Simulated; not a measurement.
# Formation energy and levels of the substitutional impurity Sb_C in C (Fd-3m)

Charge states of Sb_C in C (Fd-3m), set against the band edges. Model: a cell of 128 host atoms with 1 C taken out and 1 Sb put in.

Main program and level: unnamed code; place-levels on PBEsol runs: charge-transition levels and formation energies with image-charge correction and potential alignment at the atomic sites; PAW set soft_1.

Experimental background.

“Fermi level pinning by defects can explain the large reported carbon 1s binding energy variations in diamond” (2019, arxiv:1902.02958) quotes from earlier work for C, diamond (bulk crystal): band gap (band gap, experimental literature value) 5.5 eV [literature value quoted in passing in the introduction; temperature not stated].

**1. The structure**

The cell holds 128 atoms: 127 C and 1 Sb. Its edges and angles: a = 10.052 Å, b = 10.052 Å, c = 10.052 Å, α = 60.0°, β = 60.0°, γ = 60.0°. It derives from C (space group Fd-3m). Nearest the centre at fractional (0.500, 0.500, 0.500): Sb85 at 0.00 Å, C86 at 1.54 Å, C84 at 1.54 Å, C78 at 1.54 Å, C54 at 1.54 Å, C87 at 2.51 Å, C83 at 2.51 Å, C79 at 2.51 Å.

The host's dielectric constants go in as inputs: 5.87 for the electrons alone, 5.87 with the ions, from a response run on this crystal (DFPT, PBEsol) at that run's own cell.

The cell's shortest repeat is 10.1 Å.

**2. What was run first**

A transition level is the Fermi level at which two charge states cost the same, so each charge needs its own total energy, at its own relaxed structure.

Random displacements of about 0.05 Å break the site symmetry at the start, so that the relaxation can reach a distorted minimum if there is one. Forces are taken at one point at (¼, ¼, ¼). The cell holds 1 electron more than the neutral one, with a uniform background that keeps it neutral on the whole.

The sampling was tested on the host first: at the k-points planned (1x1x1 shifted 0.25 0.25 0.25) its energy lies 0.034 eV an atom from the dense-mesh value, so the final energies take a denser sampling.

One state's input; the others differ in charge, spin, start and seed, and in occupations where the table says so.

The input, qm1.relax/input.yaml:

```yaml
crystal:
  lattice:
    - [0.0, 1.77688093, 1.77688093]
    - [1.77688093, 0.0, 1.77688093]
    - [1.77688093, 1.77688093, 0.0]
  atoms:
    - { symbol: C, position: [0.0, 0.0, 0.0] }
    - { symbol: C, position: [0.25, 0.25, 0.25] }
  supercell: [4, 4, 4]
  defects: [{ substitution: { at: 84, symbol: Sb } }]
total_charge: -1
basis:
  ecutwfc: 420
  xc_grid: 2
hamiltonian:
  xc: pbesol
  pseudopotentials: { kind: paw, paw: { folder: soft_1 }, xc_functional: pbe }
kpoints:
  mp_grid: { grid: [1, 1, 1], shift: [0.25, 0.25, 0.25] }
scf:
  occupations: { method: fixed }
  max_iter: 60
output:
  forces: true
  charged_corrections: { epsilon: 5.87, static_epsilon: 5.87 }
relax:
  f_tol: 0.02
  max_steps: 80
  random_displacement: { amplitude: 0.05, seed: 3032 }
checkpoint:
  write: "../qm1.relax.run"
  compress: false
  write_wavefunctions: true
  write_every: 100000
```

The run is started by

```console
> dft run input.yaml --threads 4 --pin off --max-ram 7536MiB --backend cpu --events-out ev --progress --plain --runs-dir out
```

Defect states can disperse in a cell of this size, so the energy is taken again at a 2×2×2 shifted mesh, on the relaxed structure.

The run of this state that the levels use, under PBEsol:

The input, qm1.point/input.yaml:

```yaml
crystal:
  checkpoint: "../qm1.relax.run"
  host: checkpoint
total_charge: -1
basis:
  ecutwfc: 420
  xc_grid: 2
hamiltonian:
  xc: pbesol
  pseudopotentials: { kind: paw, paw: { folder: soft_1 }, xc_functional: pbe }
kpoints:
  mp_grid: { grid: [2, 2, 2], shift: [0.5, 0.5, 0.5] }
scf:
  occupations: { method: fermi_dirac, width: 0.01 }
  max_iter: 60
output:
  forces: true
  eigenvalues: true
  charged_corrections:
    epsilon: 5.87
    static_epsilon: 5.87
    defect_position: [0.5, 0.5, 0.5]
  eigenstates: { localisation: true }
  populations: true
  band_densities: [{ bands: [v1, v1] }, { bands: [c1, c1] }]
  write_density: true
  write_potential: true
  volumetric_format: npy
  elf: true
checkpoint:
  read: "../qm1.relax.run"
  write: "../qm1.point.run"
  compress: false
  write_wavefunctions: false
  write_every: 100000
```

Relaxations under PBEsol at one point at (¼, ¼, ¼); times on 4 threads of AMD EPYC 7571, shared host:

| charge | moment (μB) | occupations | outcome | steps | largest displacement against the far atoms (Å) | time |
| --- | --- | --- | --- | --- | --- | --- |
| −1 | 0 | fixed | converged | 14 | 0.39 | 6.3 min |
| 0 | 1 | fixed | converged | 8 | 0.36 | 7.8 min |
| +1 | 0 | fixed | converged | 6 | 0.33 | 2.9 min |
| −1 | 2 | fixed | converged | 14 | 0.37 | 13 min |

Single points under PBEsol at a 2×2×2 shifted mesh; times on 4 threads of AMD EPYC 7571, shared host:

| charge | moment (μB) | occupations | outcome | time |
| --- | --- | --- | --- | --- |
| −1 | 0 | fermi-dirac | converged | 2.7 min |
| 0 | 1 | fermi-dirac | converged | 5.5 min |
| +1 | 0 | fermi-dirac | converged | 3.8 min |
| −1 | 2 | fermi-dirac | converged | 8.7 min |

Distances (Å) from Sb85 to the nearest atoms after relaxation with PBEsol:

| charge | moment (μB) | 1. | 2. | 3. | 4. | 5. | 6. |
| --- | --- | --- | --- | --- | --- | --- | --- |
| −1 | 0 | C 1.89 | C 1.89 | C 1.89 | C 1.92 | C 2.48 | C 2.48 |
| −1 | 2 | C 1.88 | C 1.88 | C 1.89 | C 1.89 | C 2.54 | C 2.54 |
| 0 | 1 | C 1.88 | C 1.88 | C 1.88 | C 1.89 | C 2.54 | C 2.54 |
| +1 | 0 | C 1.87 | C 1.87 | C 1.87 | C 1.87 | C 2.59 | C 2.59 |

**3. Placing the levels, PBEsol**

A charged cell interacts with its images and the background, and its potential has another zero than the host's. place-levels removes the first by a point-charge model, screened by the static dielectric constant since the ions have relaxed around the charge, and the second by comparing potentials at atoms far from the defect.

The host is a run of the defect-free crystal in the same cutoffs, grids and k-points, so that basis and sampling errors cancel in part in the differences. The host is run in a cell of 2 atoms on a matching mesh. Its band edges are searched through the zone by a band path, so the gap is smaller than, or equal to, that on the mesh. Chemical potentials are energies per atom of C (diamond) and Sb (A7 rhombohedral), run with the same functional and cutoff. Carbon is taken as diamond, which semilocal functionals can put about 0.1 eV an atom over graphite.

The input, levels.point.yaml:

```yaml
host:
  run: host.point.run
states: [qm1.point.run, q0_M1.point.run, qp1.point.run, qm1_M2.point.run]
geometry_from:
  qm1.point.run: qm1.relax.run
  q0_M1.point.run: q0_M1.relax.run
  qp1.point.run: qp1.relax.run
  qm1_M2.point.run: qm1_M2.relax.run
  host.point.run: host.relax.run
chemical_potentials:
  C:
    energy: -246.668769
    dataset: "<sha256 of the dataset>"
  Sb:
    energy: -6408.164209
    dataset: <sha256 of the dataset>
epsilon: 5.87
static_epsilon: 5.87
vertical:
  - { from: qm1.point.run, to: qm1.point_neutral.run }
  - { from: qp1.point.run, to: qp1.point_neutral.run }
  - { from: qm1_M2.point.run, to: qm1_M2.point_neutral.run }
```

The run is started by

```console
> dft place-levels levels.point.yaml -- --threads 4 --pin off --max-ram 7536MiB
```

Numbers of over 12 decimals in the logs are rounded to 6 here.

The log of the run:

```text
[... repeated set-up lines and file paths are left out, and long positions are rounded to six places ...]
(+1/0) 3.824 eV above the valence edge, 0.196 eV under the conduction edge
(0/-1) 4.235 eV above the valence edge (+4.482 eV without the band-filling correction), in the conduction band
formation energy of charge +1: +12.873 eV with the Fermi level at the valence edge
formation energy of charge 0: +16.696 eV with the Fermi level at the valence edge
formation energy of charge -1: +20.932 eV with the Fermi level at the valence edge
vertical -1 to 0: no energy, since no alignment is typed
  the change from vertical[0].from (qm1.point.run) to vertical[0].to (qm1.point_neutral.run): by its potential at epsilon 5.87 it stands at 0.506 0.506 0.505, with an rms radius of about 4.2 Å (2.4 2.4 2.4 Å across the planes of the cell's vectors); [...]
vertical +1 to 0: no energy, since no alignment is typed
  the change from vertical[1].from (qp1.point.run) to vertical[1].to (qp1.point_neutral.run): by its potential at epsilon 5.87 it stands at 0.527 0.527 0.527, with an rms radius of about 4.5 Å (2.6 2.6 2.6 Å across the planes of the cell's vectors); [...]
vertical -1 to 0: no energy, since no alignment is typed
  the change from vertical[2].from (qm1_M2.point.run) to vertical[2].to (qm1_M2.point_neutral.run): by its potential at epsilon 5.87 it stands at 0.508 0.620 0.512, with an rms radius of about 5.7 Å (3.4 3.1 3.4 Å across the planes of the cell's vectors); [...]
  edges by pbesol, gap 4.020 eV; the host is sampled to repeats of 20.10 Å
  the defect's cells are sampled to repeats of 20.10 Å, like sampling
  charge +1: -37735.7588 eV with its correction of +0.789 eV, at epsilon 5.87, aligned at sites: +0.3932 eV, mean over 41 atomic sites at or beyond 5.03 Å from the defect at [0.5000, 0.5000, 0.5000], with +0.000000 for the charge's moments and without [...]
  charge 0: +0.000 eV for its dipole among its images, +0.000 omitted
  charge -1: -37700.3857 eV with its correction of -0.190 eV, at epsilon 5.87, aligned at sites: +0.5854 eV, mean over 41 atomic sites at or beyond 5.03 Å from the defect at [0.5000, 0.5000, 0.5000], with +0.000000 for the charge's moments and without [...]
  charge -1: states[3] (qm1_M2.point.run) stands 0.014 eV higher, with a moment of 2.00 μB against 0.00
  of states[2] (qp1.point.run): how wide its charge is, is not read beside other atoms or cores, and a band state would take no correction. [...]
  of states[0] (qm1.point.run): it parts from the run at its places by a charge that spreads by about 2.4 Å along one vector (1.4 Å or more is wide), by its potential at epsilon 5.87, taken for that of held ions (one typed too small widens it), where the cell [...]
  of states[3] (qm1_M2.point.run): it parts from the run at its places by a charge that spreads by about 3.4 Å along one vector (1.4 Å or more is wide), by its potential at epsilon 5.87, taken for that of held ions (one typed too small widens it), where the [...]
  of vertical[0].from (qm1.point.run): it parts from the run at its places by a charge that spreads by about 2.4 Å along one vector (1.4 Å or more is wide), by its potential at epsilon 5.87, taken for that of held ions (one typed too small widens it), where [...]
  of vertical[0].to (qm1.point_neutral.run): its moments are held at its close (magnetization.spin_locking), by a field of 0.003 eV a Bohr magneton, and its energy and levels are of the state that this holds: a run that lets them go can end lower
  of vertical[1].from (qp1.point.run): it parts from the run at its places by a charge that spreads by about 2.6 Å along one vector (1.4 Å or more is wide), by its potential at epsilon 5.87, taken for that of held ions (one typed too small widens it), where [...]
  vertical[1].to (qp1.point_neutral.run): levels filled in part (TS 0.006 eV): its energy is of no whole electron's
  of vertical[1].to (qp1.point_neutral.run): its moments are held at its close (magnetization.spin_locking), by a field of 0.057 eV a Bohr magneton, and its energy and levels are of the state that this holds: a run that lets them go can end lower
  of vertical[2].from (qm1_M2.point.run): its moments are held at its close (magnetization.spin_locking), by a field of 0.105 eV a Bohr magneton, and its energy and levels are of the state that this holds: a run that lets them go can end lower; [...]
```

The job ended after 1.3 s (4 threads of AMD EPYC 7571, shared host).

Levels between the charges placed, in eV above the valence top:

|  | gap (eV) | (+1/0) | (0/−1) |
| --- | --- | --- | --- |
| PBEsol | 4.02 | 3.82 | 4.24 |

Corrections by state:

| charge | moment (μB) | image terms and alignment (eV) | band filling (eV) | ε used | over the lowest of its charge, as the program ranks them, band filling apart (eV) |
| --- | --- | --- | --- | --- | --- |
| +1 | 0.0 | 0.789 | - | 5.87 | 0.000 |
| 0 | 1.0 | 0.000 | - | - | 0.000 |
| −1 | 0.0 | -0.190 | -0.247 | 5.87 | 0.000 |
| −1 | 2.0 | -0.229 | - | 5.87 | 0.014 |

The charged structures listed were also run neutral, and place-levels reads from each pair, by the potential or the spins, how wide the charge is by which they differ; that can be the carrier of either run.

| charge | rms radius (Å) | spread where it is widest against the cell (Å) | wide from (Å) | reading |
| --- | --- | --- | --- | --- |
| +1 | 4.5 | 2.58 | 1.42 | wide |
| −1 | 4.2 | 2.44 | 1.42 | wide |

The neutral runs of these pairs need not share the spin of the lowest neutral state, and very wide values only mean spread over the cell.

From the program's caveats on the states, each cut to its opening words:

- charge +1: how wide its charge is, is not read beside other atoms or cores, and a band state would take no correction
- charge −1: it parts from the run at its places by a charge that spreads by about 2.4 Å along one vector (1.4 Å or more is wide), by its potential at epsilon 5.87, taken [...]
- charge −1: a band-filling correction moves a carrier to the host's band edge, which changes its energy by -0.247 eV
- charge −1 (2 μB): it parts from the run at its places by a charge that spreads by about 3.4 Å along one vector (1.4 Å or more is wide), by its potential at epsilon 5.87, taken [...]
- charge −1 (2 μB): its moments are held at its close (magnetization.spin_locking), by a field of 0.105 eV a Bohr magneton, and its energy and levels are of the state that this [...]

Chemical potentials of the elements' reference phases, run alike. Formation energies (elemental references), with the Fermi level at the valence top and at the conduction bottom (gap 4.02 eV):

| charge | at valence top (eV) | at conduction bottom (eV) | correction included (eV) |
| --- | --- | --- | --- |
| +1 | 12.87 | 16.89 | 0.79 |
| 0 | 16.70 | 16.70 | 0.00 |
| −1 | 20.93 | 16.91 | -0.44 |

| Fermi level (eV) | lowest formation energy (eV) |
| --- | --- |
| 0.00 | 12.87 |
| 0.37 | 13.24 |
| 0.73 | 13.60 |
| 1.10 | 13.97 |
| 1.46 | 14.33 |
| 1.83 | 14.70 |
| 2.19 | 15.07 |
| 2.56 | 15.43 |
| 2.92 | 15.80 |
| 3.29 | 16.16 |
| 3.65 | 16.53 |
| 4.02 | 16.70 |

**4. Effect of the sampling**

The relaxations' own energies give the levels at their sampling, for comparison.

The input, levels.relax_mesh.yaml:

```yaml
host:
  run: host.relax.run
states: [qm1.relax.run, q0_M1.relax.run, qp1.relax.run, qm1_M2.relax.run]
chemical_potentials:
  C:
    energy: -246.668769
    dataset: "<sha256 of the dataset>"
  Sb:
    energy: -6408.164209
    dataset: <sha256 of the dataset>
```

The run is started by

```console
> dft place-levels levels.relax_mesh.yaml -- --threads 4 --pin off --max-ram 7536MiB
```

The log of the run:

```text
(+1/0) 3.823 eV above the valence edge, 0.188 eV under the conduction edge
[...]
formation energy of charge +1: +12.972 eV with the Fermi level at the valence edge
formation energy of charge 0: +16.795 eV with the Fermi level at the valence edge
formation energy of charge -1: +20.901 eV with the Fermi level at the valence edge
  edges by pbesol, gap 4.011 eV; the host is sampled to repeats of 10.05 Å
[... the lines on each state left out ...]
```

Elapsed: 0.4 s, on 4 threads.

Levels between neighbouring charges, in eV above the valence top:

|  | gap (eV) | (+1/0) | (0/−1) |
| --- | --- | --- | --- |
| one point at (¼, ¼, ¼) | 4.01 | 3.82 | 4.11 |
| a 2×2×2 shifted mesh | 4.02 | 3.82 | 4.24 |

Going from one point at (¼, ¼, ¼) to a 2×2×2 shifted mesh moves the levels that carry no band-filling term by up to 0.00 eV and formation energies against the elements by up to 0.10 eV; band-filling terms, which differ between samplings, are in these energies.

**5. Outcome**

```json
{"gap of the host": "4.02 eV (PBEsol)", "level (plus 1/0)": "3.82 eV above the valence top", "level (0/minus 1)": "4.24 eV above the valence top, past the conduction bottom (4.48 eV above the valence top without the band-filling term)", "lowest of the charges placed, just above the valence top (0.02 eV)": "+1", "lowest of the charges placed, just below the conduction bottom (0.02 eV)": "0", "lowest formation energy at mid-gap of the charges run, elemental references": "14.88 eV", "standing of these levels": "doubtful, see below"}
```

In words: Of the charges placed (−1, 0 and +1), the lowest changes at 3.82 eV (+1/0) above the valence top, in a gap of 4.02 eV. A neutral run at a charged structure lies 0.03 eV below the neutral state placed. Unless it holds a band carrier, charge 0 isn't at its lowest here, and with that energy the steps would read (+1/0) 3.80 eV and (0/−1) 4.26 eV, which can change which charges are lowest. (+1/0) lies nearer to a band edge than the share of the finite-size correction in it (0.79 eV), and that correction holds for a localised charge alone. Charges above +1 were not placed, so these runs say nothing of levels that involve them. States placed: +1 at 0 μB; 0 at 1 μB; −1 at 0 μB and 2 μB. Other spin states or structures, where not listed, weren't placed. The program finds carriers beyond a band edge of the host and adds a band-filling term at charge −1 (-0.25 eV); steps to such a charge show no bound level, and a defect level inside a band would be read the same way. Sb is taken at its element; compounds, which aren't counted here, bound the chemical potentials and would shift these formation energies. Going from one point at (¼, ¼, ¼) to a 2×2×2 shifted mesh moves the levels that carry no band-filling term by up to 0.00 eV and formation energies against the elements by up to 0.10 eV; band-filling terms, which differ between samplings, are in these energies. Keep in mind: PBEsol makes the gap too small and tends to spread out bound carriers; spin–orbit coupling, which can matter with heavy atoms, is left out; force components of up to 0.70 eV/Å remain in a run at the final settings.

Computed beside measured:

| quantity | measured | PBEsol |
| --- | --- | --- |
| band gap (least gap of the host) (eV) | 5.5 | 4.02 (-1.48 eV) |

Measured values from arxiv:1902.02958 (2019).

**Verdict.** The band gap is off by -1.48 eV: a clear miss. Local and semilocal functionals usually give gaps below the measured ones. Zero-point and thermal motion shift the measured gap.

[Logs are printed without paths, hosts, clocks, repeated set-up lines and the standing remarks that a program may print on its own settings, such as how far it seeks lower states.]

[Hosts, paths, dates, database ids (printed as entryN), source tags and the programs' standing remarks are cut or masked in the printed files.]

[Where a table of states has a column of steps, it counts the stored structures, which are thinned; the runs took as many ionic steps or more.]

[A defect's name tells the site on which it was built; relaxed atoms can leave that site.]

[For some hosts the program warned that the k-mesh of the response run may be too coarse for force constants and the static dielectric constant; such warnings are not shown here.]
